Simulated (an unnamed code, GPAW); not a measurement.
## Au3SeI (model structure): convergence and level of theory in optics

Settings are changed, step by step, from a base run on Au3SeI (model structure). The cell was made here by substitution or stacking, whether or not such a phase is known. It was built so: All Ag replaced by Au and S replaced by Se in the Pm-3m structure of Ag3SI. The cell is first relaxed with the unnamed code.

Program: GPAW 26.7.0. Level of theory: DFT, PBE, plane-wave PAW (GPAW data sets), scalar-relativistic, RPA, optical limit. Results are calculated unless marked as measured.

## (1) Set-up

Symmetry: Pm-3m, No. 221, cubic system. The conventional cell has a = 4.812 Å, b = 4.812 Å, c = 4.812 Å, α = 90.00°, β = 90.00°, γ = 90.00°. Nearest to Au lie 2 Se at 2.41 Å and 4 I at 3.40 Å and 8 Au at 3.40 Å. Nearest to I lie 12 Au at 3.40 Å. Nearest to Se lie 6 Au at 2.41 Å. All Ag replaced by Au and S replaced by Se in the Pm-3m structure of Ag3SI. Farther neighbours and most contacts between anions are not listed.

## (2) Relaxation

Spectra hang on bond lengths, so the cell is first brought to its minimum.

This step: DFT, PBE, plane-wave PAW, default files, scalar-relativistic, relaxation (unnamed code).

The input, input.yaml:

```yaml
crystal:
  lattice:
    - [4.81222091, 0.0, 0.0]
    - [0.0, 4.81222091, 0.0]
    - [0.0, 0.0, 4.81222091]
  atoms:
    - { symbol: Au, position: [0.5, 0.0, 0.5] }
    - { symbol: Au, position: [0.0, 0.5, 0.5] }
    - { symbol: Au, position: [0.5, 0.5, 0.0] }
    - { symbol: I, position: [0.0, 0.0, 0.0] }
    - { symbol: Se, position: [0.5, 0.5, 0.5] }
kpoints:
  mp_grid: { grid: [5, 5, 5] }
scf:
  occupations: { method: fermi_dirac, width: 0.05 }
hamiltonian:
  xc: pbe
output:
  forces: true
  stress: true
relax:
  f_tol: 0.02
  max_steps: 50
  cell: {}
```

Started as:

```sh
$ dft run input.yaml --threads 1 --pin off --max-ram 4096MiB --backend cpu --events-out ev --progress --plain --runs-dir out
```

Numbers of over 12 decimals in the logs are rounded to 6 here.

What it wrote:

```text
Engine: dft, x86_64-unknown-linux-gnu
Pseudopotentials: kind: paw
Pseudopotential: Au, paw, valence charge 19, recommended cutoff 420 eV (normal), Au.paw
Pseudopotential: I, paw, valence charge 17, recommended cutoff 420 eV (normal), I.paw
Pseudopotential: Se, paw, valence charge 16, recommended cutoff 420 eV (normal), Se.paw
Functional definition: PBE
  parameter kappa = 0.804
[...]
cell:  # Å, volume = 132.1666 Å³
    - [5.093784, 0, 0]
    - [0, 5.093784, 0.0]
    - [0, 0.0, 5.093784]
  atoms:
    - { symbol: Au, position: [0.500000, 0, 0.500000] }
    - { symbol: Au, position: [0, 0.500000, 0.500000] }
    - { symbol: Au, position: [0.500000, 0.500000, 0] }
    - { symbol: I, position: [0, 0, 0] }
    - { symbol: Se, position: [0.500000, 0.500000, 0.500000] }
[key lines of the parts left out:]
SCF converged after 9 iterations
Free energy (F): -52428.180870 eV
Fermi energy:    10.357555 eV
P = ⅓ Tr σ = -0.0076 GPa (-0.076 kbar)
```

It took 17 s on 1 thread of Intel Xeon Platinum 8559C (Emerald Rapids), shared host; peak memory 0.48 GiB.

The steps of the relaxation:

| step | energy less that of the first step (eV) | largest force component (eV/Å) | pressure (GPa) | volume (Å³) |
| --- | --- | --- | --- | --- |
| 1 | 0.0000 | 0.0000 | 14.22 | 111.44 |
| 2 | -0.7439 | 0.0000 | 1.55 | 128.54 |
| 3 | -0.7587 | 0.0000 | 0.46 | 131.00 |
| 4 | -0.7600 | 0.0000 | -0.01 | 132.17 |
| 5* | -0.7638 | 0.0000 | -0.01 | 132.17 |

Relaxation steps marked * repeat the geometry before them on a plane-wave basis chosen anew for their cell, so energy and pressure can jump there.

The run keeps the 48 symmetry operations that it works with, so distortions that break them were not tested.

| conventional cell, symmetrised | before | after | change |
| --- | --- | --- | --- |
| a (Å) | 4.812 | 5.094 | +5.9 % |
| b (Å) | 4.812 | 5.094 | +5.9 % |
| c (Å) | 4.812 | 5.094 | +5.9 % |
| volume (Å³/atom) | 22.29 | 26.43 | +18.6 % |

Final coordinates:

```
Au I Se
1.0
     5.09378    0.00000    0.00000
     0.00000    5.09378    0.00000
     0.00000    0.00000    5.09378
Au I Se
3 1 1
Cartesian
  2.5469 0.0000 2.5469
  0.0000 2.5469 2.5469
  2.5469 2.5469 0.0000
  0.0000 0.0000 0.0000
  2.5469 2.5469 2.5469
```

The relaxation ends with a pressure of -0.01 GPa.

## (3) Ground state

The self-consistent density comes first; it also tells whether there is a gap, which decides the occupations and the need for a Drude term.

This step: DFT, PBE, plane-wave PAW (GPAW data sets), scalar-relativistic, ground state (GPAW 26.7.0).

The input, gs.py:

```python
from ase import Atoms
from ase.dft.bandgap import bandgap
from gpaw import GPAW, PW, FermiDirac

atoms = Atoms(['Au', 'Au', 'Au', 'I', 'Se'],
              cell=[[5.09378421, 0.00000000, 0.00000000],
                    [0.00000000, 5.09378421, 0.00000000],
                    [0.00000000, 0.00000000, 5.09378421]],
              scaled_positions=[[0.50000000, 1.00000000, 0.50000000],
                                [0.00000000, 0.50000000, 0.50000000],
                                [0.50000000, 0.50000000, 0.00000000],
                                [1.00000000, 1.00000000, 1.00000000],
                                [0.50000000, 0.50000000, 0.50000000]],
              pbc=[True, True, True])
atoms.calc = GPAW(mode=PW(500), xc='PBE', kpts={'size': (5, 5, 5), 'gamma': True},
                  occupations=FermiDirac(0.05), maxiter=150, txt='gs.txt')
print('energy (eV)', atoms.get_potential_energy())
print('Fermi level (eV)', atoms.calc.get_fermi_level())
print('valence electrons', atoms.calc.get_number_of_electrons())
print('gap (eV)', bandgap(atoms.calc, output=None)[0])
print('direct gap (eV)', bandgap(atoms.calc, direct=True, output=None)[0])
atoms.calc.write('gs.gpw')
```

Started as:

```sh
$ OMP_NUM_THREADS=1 python gs.py
```

What it wrote:

```text
__  _  _
 | _ |_)|_||  |
 |__||  | ||/\| - 26.7.0

Versions:
  Python: 3.12.14
  ASE:    3.29.0
  Numpy:  2.5.5
  Scipy:  1.18.1
  Libxc:  7.0.0

Input parameters:
  mode=PW(ecut=500.0),
  kpts=MonkhorstPack(size=(5, 5, 5), gamma=True),
  maxiter=150,
  occupations=Occupations(name='fermi-dirac', width=0.05, fixmagmom=False),
  xc=XC(name='PBE')

Diagonalizing LCAO Hamiltonian
Converting LCAO to pw mode
[...]
| band index |      eig [eV] | occ [0-2] |
|          0 |        -9.782 |     2.000 |
|        ... |               |           |
|         16 |         2.545 |     2.000 |
|         17 |         2.545 |     2.000 |
[...]
|         30 |        12.392 |     0.000 |
|         31 |        12.392 |     0.000 |

No gap
No difference between direct/indirect transitions

--- standard output ---
energy (eV) -12.695665
Fermi level (eV) 4.942096
valence electrons 46.0
gap (eV) 0.0
direct gap (eV) 0.0
[key lines of the parts left out:]
Converged in 9 steps
Free energy:     -12.705954
dipole moment: (7.779441, 42.183267, 7.779441)  # |e|*Ang
```

This step gave:

| Property | Result |
| --- | --- |
| energy | -12.70 eV |
| Fermi energy | 4.942 eV |
| electrons | 46 |

There are states at the Fermi level within the smearing, so the occupations stay smeared and the carriers get a Drude term.

## (4) Bands for the response

The response needs many more empty bands than the density does.

This step: DFT, PBE, plane-wave PAW (GPAW data sets), scalar-relativistic, bands at fixed density (GPAW 26.7.0).

The input, nscf.py:

```python
from ase.dft.bandgap import bandgap
from gpaw import GPAW, FermiDirac

calc = GPAW('gs.gpw').fixed_density(kpts={'size': (6, 6, 6), 'gamma': True}, nbands=72, convergence={'bands': 66},
                                    occupations=FermiDirac(0.05), txt='nscf.txt')
print('gap (eV)', bandgap(calc, output=None)[0])
print('direct gap (eV)', bandgap(calc, direct=True, output=None)[0])
print('top band over the Fermi level (eV)', min(calc.get_eigenvalues(kpt=k)[65] for k in range(len(calc.get_ibz_k_points()))) - calc.get_fermi_level())
calc.write('full.gpw', mode='all')
```

Started as:

```sh
$ OMP_NUM_THREADS=1 python nscf.py
```

What it wrote:

```text
Diagonalizing LCAO Hamiltonian
Converting LCAO to pw mode
convergence criteria:
- Maximum integral of absolute [eigenst]ate change: 4e-08 eV^2 / valence electron
maximum number of iterations: 150

SCF iterations
|iter     |      energy | eigst |  dens |
|iter:   1||             | +3.29 |       |
|iter:   2||             | +2.06 |       |
|iter:   3||             | +1.10 |       |
[...]
|iter:  23||             | -6.73 |       |
|iter:  24||             | -7.14 |       |
|iter:  25||             | -7.43c|       |
SCF steps: 25
  __  _  _
 | _ |_)|_||  |
 |__||  | ||/\| - 26.7.0

Versions:
  Python: 3.12.14
  ASE:    3.29.0
  Numpy:  2.5.5
  Scipy:  1.18.1
  Libxc:  7.0.0

Input parameters:
  mode=PW(ecut=500.0),
  convergence={'bands': 66},
  gpts=array([27, 27, 27]),
  kpts=MonkhorstPack(size=(6, 6, 6), gamma=True),
  maxiter=150,
  nbands=72,
  occupations=Occupations(name='fermi-dirac', width=0.05, fixmagmom=False),
  parallel={},
  xc=XC(name='PBE')

--- standard output ---
gap (eV) 0.0
direct gap (eV) 0.0
top band over the Fermi level (eV) 23.779759
```

## (5) Dielectric function, RPA

Local fields let the induced charge screen the field inside the cell, which as a rule lowers ε, most along directions where the density is uneven.

This step: DFT, PBE, plane-wave PAW (GPAW data sets), scalar-relativistic, RPA, optical limit (GPAW 26.7.0).

The input, df.py:

```python
from gpaw.response.df import DielectricFunction

df = DielectricFunction('full.gpw', frequencies={'type': 'nonlinear', 'domega0': 0.03, 'omega2': 8},
                        ecut=30,
                        eta=0.2,
                        nbands=66,
                        rate=0.05,
                        txt='df.txt')
for direction in ['x']:
    df.get_dielectric_function(xc='RPA', direction=direction, filename=f'df_{direction}.csv')
```

Started as:

```sh
$ OMP_NUM_THREADS=1 python df.py
```

What it wrote:

```text
Using integrator: PointIntegrator
NonLinearFrequencyDescriptor(from 0.000 to 40.815 eV, 438 points)
Nonperiodic BCs:  [False False False]
Using integrator: PointIntegrator
NonLinearFrequencyDescriptor(from 0.000 to 40.815 eV, 438 points)
Nonperiodic BCs:  [False False False]
Using integrator: PointIntegrator

Calculating chi0 body with:
    Ground state adapter containing:
    Number of spins: 1
    Number of kpoints: 216
    Number of irreducible kpoints: 20
    Number of completely occupied states: 20
    Number of partially occupied states: 26

[...]
Integral kind: spectral function wings

Calculating drude chi0 with:
    Number of frequency points:438
    Plasma frequency decay rate: 0.05 eV

    Ground state adapter containing:
    Number of spins: 1
    Number of kpoints: 216
    Number of irreducible kpoints: 20
    Number of completely occupied states: 20
    Number of partially occupied states: 26

Symmetries of q_c:
    Direct symmetries (Uq -> q): 48
    Indirect symmetries (TUq -> q): 0
In total 48 allowed symmetries.

20 groups of equivalent kpoints. 90.740741% reduction.

Integral kind: intraband
Plasma frequency:
[[1.28+0.j 0.  +0.j 0.  +0.j]
 [0.  +0.j 1.28+0.j 0.  +0.j]
 [0.  +0.j 0.  +0.j 1.28+0.j]]
```

The Im ε, E ∥ x has structure finer than the step of the table below, so its rows give means over 0.5 eV, whole bins alone (the curve runs from 0.305 to 15.0 eV). Peaks (eV: height): 1.08: 12.9, 1.88: 12.7, 3.22: 8.97, 5.37: 6.81.

Sum at mesh points, not converged in k. The Im ε, E ∥ x by photon energy; means over each step:

photon energy (eV), Im ε, E ∥ x and a bar:
```
      1.0       11.3 ###########################
      1.5       11.2 ##########################
      2.0       12.5 ##############################
      2.5       10.9 ##########################
      3.0        7.9 ##################
      3.5        7.7 #################
      4.0        7.2 ################
      4.5        6.4 ##############
      5.0        5.7 ############
      5.5        6.4 ##############
      6.0        5.3 ###########
      6.5        5.2 ###########
      7.0        4.0 ########
      7.5        2.9 #####
      8.0        2.3 ###
      8.5        1.8 ##
      9.0        1.5 #
      9.5        1.4 #
     10.0        1.5 #
     10.5        1.6 ##
     11.0        1.3 #
     11.5        1.2 #
     12.0        1.0 
     12.5        1.0 
     13.0        1.0 
     13.5        1.1 
     14.0        1.0 
     14.5        1.0
```

## (6) Fewer bands

The geometry of step 5 again, with the band count changed.

How many empty bands does the window need?

df.py: that of step 5 with these lines changed.

```diff
@@ -5,3 +5,3 @@
                         eta=0.2,
-                        nbands=66,
+                        nbands=37,
                         rate=0.05,
```

Started as:

```sh
$ OMP_NUM_THREADS=1 python df.py
```

What it wrote:

```text
Using integrator: PointIntegrator
NonLinearFrequencyDescriptor(from 0.000 to 27.467 eV, 379 points)
Nonperiodic BCs:  [False False False]
Using integrator: PointIntegrator
NonLinearFrequencyDescriptor(from 0.000 to 27.467 eV, 379 points)
Nonperiodic BCs:  [False False False]
Using integrator: PointIntegrator

Calculating chi0 body with:
    Ground state adapter containing:
    Number of spins: 1
    Number of kpoints: 216
    Number of irreducible kpoints: 20
    Number of completely occupied states: 20
    Number of partially occupied states: 26

[...]
Integral kind: spectral function wings

Calculating drude chi0 with:
    Number of frequency points:379
    Plasma frequency decay rate: 0.05 eV

    Ground state adapter containing:
    Number of spins: 1
    Number of kpoints: 216
    Number of irreducible kpoints: 20
    Number of completely occupied states: 20
    Number of partially occupied states: 26

Symmetries of q_c:
    Direct symmetries (Uq -> q): 48
    Indirect symmetries (TUq -> q): 0
In total 48 allowed symmetries.

20 groups of equivalent kpoints. 90.740741% reduction.

Integral kind: intraband
Plasma frequency:
[[1.28+0.j 0.  +0.j 0.  +0.j]
 [0.  -0.j 1.28+0.j 0.  +0.j]
 [0.  +0.j 0.  +0.j 1.28+0.j]]
```

The runs together. Im ε against photon energy; read off at these points:

| photon energy (eV) | base run | fewer bands |
| --- | --- | --- |
| 0.50 | 10.4 | 10.4 |
| 1.00 | 12.1 | 12.0 |
| 1.08 | 12.9 | 12.9 |
| 1.50 | 11.1 | 11.0 |
| 1.88 | 12.7 | 12.6 |
| 2.00 | 12.6 | 12.5 |
| 2.50 | 11.6 | 11.5 |
| 3.00 | 7.58 | 7.56 |
| 3.22 | 8.97 | 8.97 |
| 3.50 | 7.40 | 7.39 |
| 4.00 | 7.14 | 7.12 |
| 4.50 | 6.05 | 6.03 |
| 5.00 | 5.38 | 5.34 |
| 5.37 | 6.81 | 6.78 |
| 5.50 | 6.59 | 6.62 |
| 6.00 | 5.20 | 5.31 |
| 6.50 | 5.26 | 5.36 |
| 7.00 | 3.97 | 4.09 |
| 7.50 | 2.89 | 3.04 |
| 8.00 | 2.26 | - |
| 8.50 | 1.77 | - |
| 9.00 | 1.47 | - |
| 9.50 | 1.40 | - |
| 10.00 | 1.51 | - |
| 10.50 | 1.56 | - |
| 11.00 | 1.33 | - |
| 11.50 | 1.24 | - |
| 12.00 | 1.02 | - |
| 12.50 | 0.989 | - |
| 13.00 | 1.09 | - |
| 13.50 | 1.04 | - |
| 14.00 | 1.01 | - |
| 14.50 | 1.04 | - |

## (7) ALDA kernel

The adiabatic LDA kernel adds short-range exchange and correlation to the response; in crystals it binds no excitons.

This step: DFT, PBE, plane-wave PAW (GPAW data sets), scalar-relativistic, linear-response TDDFT with the ALDA kernel, optical limit (GPAW 26.7.0).

The input, df.py:

```python
from gpaw.response.df import DielectricFunction

df = DielectricFunction('full.gpw', frequencies={'type': 'nonlinear', 'domega0': 0.03, 'omega2': 8},
                        ecut=30,
                        eta=0.2,
                        nbands=66,
                        rate=0.05,
                        txt='df.txt')
for direction in ['x']:
    df.get_dielectric_function(xc='ALDA', direction=direction, filename=f'df_{direction}.csv')
```

Started as:

```sh
$ OMP_NUM_THREADS=1 python df.py
```

What it wrote:

```text
Using integrator: PointIntegrator
NonLinearFrequencyDescriptor(from 0.000 to 40.815 eV, 438 points)
Nonperiodic BCs:  [False False False]
Using integrator: PointIntegrator
NonLinearFrequencyDescriptor(from 0.000 to 40.815 eV, 438 points)
Nonperiodic BCs:  [False False False]
Using integrator: PointIntegrator

Calculating chi0 body with:
    Ground state adapter containing:
    Number of spins: 1
    Number of kpoints: 216
    Number of irreducible kpoints: 20
    Number of completely occupied states: 20
    Number of partially occupied states: 26

[...]
Integral kind: spectral function wings

Calculating drude chi0 with:
    Number of frequency points:438
    Plasma frequency decay rate: 0.05 eV

    Ground state adapter containing:
    Number of spins: 1
    Number of kpoints: 216
    Number of irreducible kpoints: 20
    Number of completely occupied states: 20
    Number of partially occupied states: 26

Symmetries of q_c:
    Direct symmetries (Uq -> q): 48
    Indirect symmetries (TUq -> q): 0
In total 48 allowed symmetries.

20 groups of equivalent kpoints. 90.740741% reduction.

Integral kind: intraband
Plasma frequency:
[[1.28+0.j 0.  +0.j 0.  +0.j]
 [0.  +0.j 1.28+0.j 0.  +0.j]
 [0.  +0.j 0.  +0.j 1.28+0.j]]
```

The runs together. Im ε against photon energy; read off at these points:

| photon energy (eV) | base run | ALDA kernel |
| --- | --- | --- |
| 0.500 | 10.4 | 10.4 |
| 0.750 | 9.60 | 9.61 |
| 1.000 | 12.1 | 12.1 |
| 1.077 | 12.9 | 13.0 |
| 1.250 | 10.7 | 10.8 |
| 1.500 | 11.1 | 11.1 |
| 1.750 | 12.4 | 12.5 |
| 1.876 | 12.7 | 12.7 |
| 2.000 | 12.6 | 12.6 |
| 2.250 | 12.4 | 12.4 |
| 2.500 | 11.6 | 11.5 |
| 2.750 | 7.82 | 7.79 |
| 3.000 | 7.58 | 7.66 |
| 3.250 | 8.96 | 9.08 |
| 3.500 | 7.40 | 7.48 |
| 3.750 | 6.97 | 7.04 |
| 4.000 | 7.14 | 7.22 |
| 4.250 | 7.50 | 7.61 |
| 4.500 | 6.05 | 6.19 |
| 4.750 | 6.18 | 6.39 |
| 5.000 | 5.38 | 5.58 |
| 5.250 | 6.39 | 6.70 |
| 5.367 | 6.81 | 7.12 |
| 5.500 | 6.59 | 6.85 |
| 5.750 | 5.66 | 5.88 |
| 6.000 | 5.20 | 5.36 |
| 6.250 | 5.29 | 5.42 |
| 6.500 | 5.26 | 5.37 |
| 6.750 | 4.77 | 4.84 |
| 7.000 | 3.97 | 4.03 |
| 7.250 | 3.43 | 3.50 |
| 7.500 | 2.89 | 2.97 |
| 7.750 | 2.53 | 2.60 |
| 8.000 | 2.26 | 2.31 |
| 8.250 | 1.98 | 2.03 |
| 8.500 | 1.77 | 1.82 |
| 8.750 | 1.55 | 1.60 |
| 9.000 | 1.47 | 1.52 |
| 9.250 | 1.49 | 1.56 |
| 9.500 | 1.40 | 1.47 |
| 9.750 | 1.32 | 1.40 |
| 10.000 | 1.51 | 1.61 |
| 10.250 | 1.68 | 1.80 |
| 10.500 | 1.56 | 1.65 |
| 10.750 | 1.42 | 1.51 |
| 11.000 | 1.33 | 1.41 |
| 11.250 | 1.21 | 1.28 |
| 11.500 | 1.24 | 1.32 |
| 11.750 | 1.19 | 1.24 |
| 12.000 | 1.02 | 1.05 |
| 12.250 | 0.972 | 1.02 |
| 12.500 | 0.989 | 1.04 |
| 12.750 | 0.943 | 0.996 |
| 13.000 | 1.09 | 1.15 |
| 13.250 | 1.05 | 1.12 |
| 13.500 | 1.04 | 1.11 |
| 13.750 | 1.07 | 1.13 |
| 14.000 | 1.01 | 1.06 |
| 14.250 | 1.07 | 1.11 |
| 14.500 | 1.04 | 1.08 |
| 14.750 | 0.957 | 1.01 |

(Continued in part 2 of 2.)

[Machine, clock and banner lines and Python warnings are left out of the logs.]

[Logs are printed without paths, hosts, clocks, repeated set-up lines and the standing remarks that a program may print on its own settings, such as how far it seeks lower states.]

[Hosts, paths, dates, database ids (printed as entryN), source tags and the programs' standing remarks are cut or masked in the printed files.]
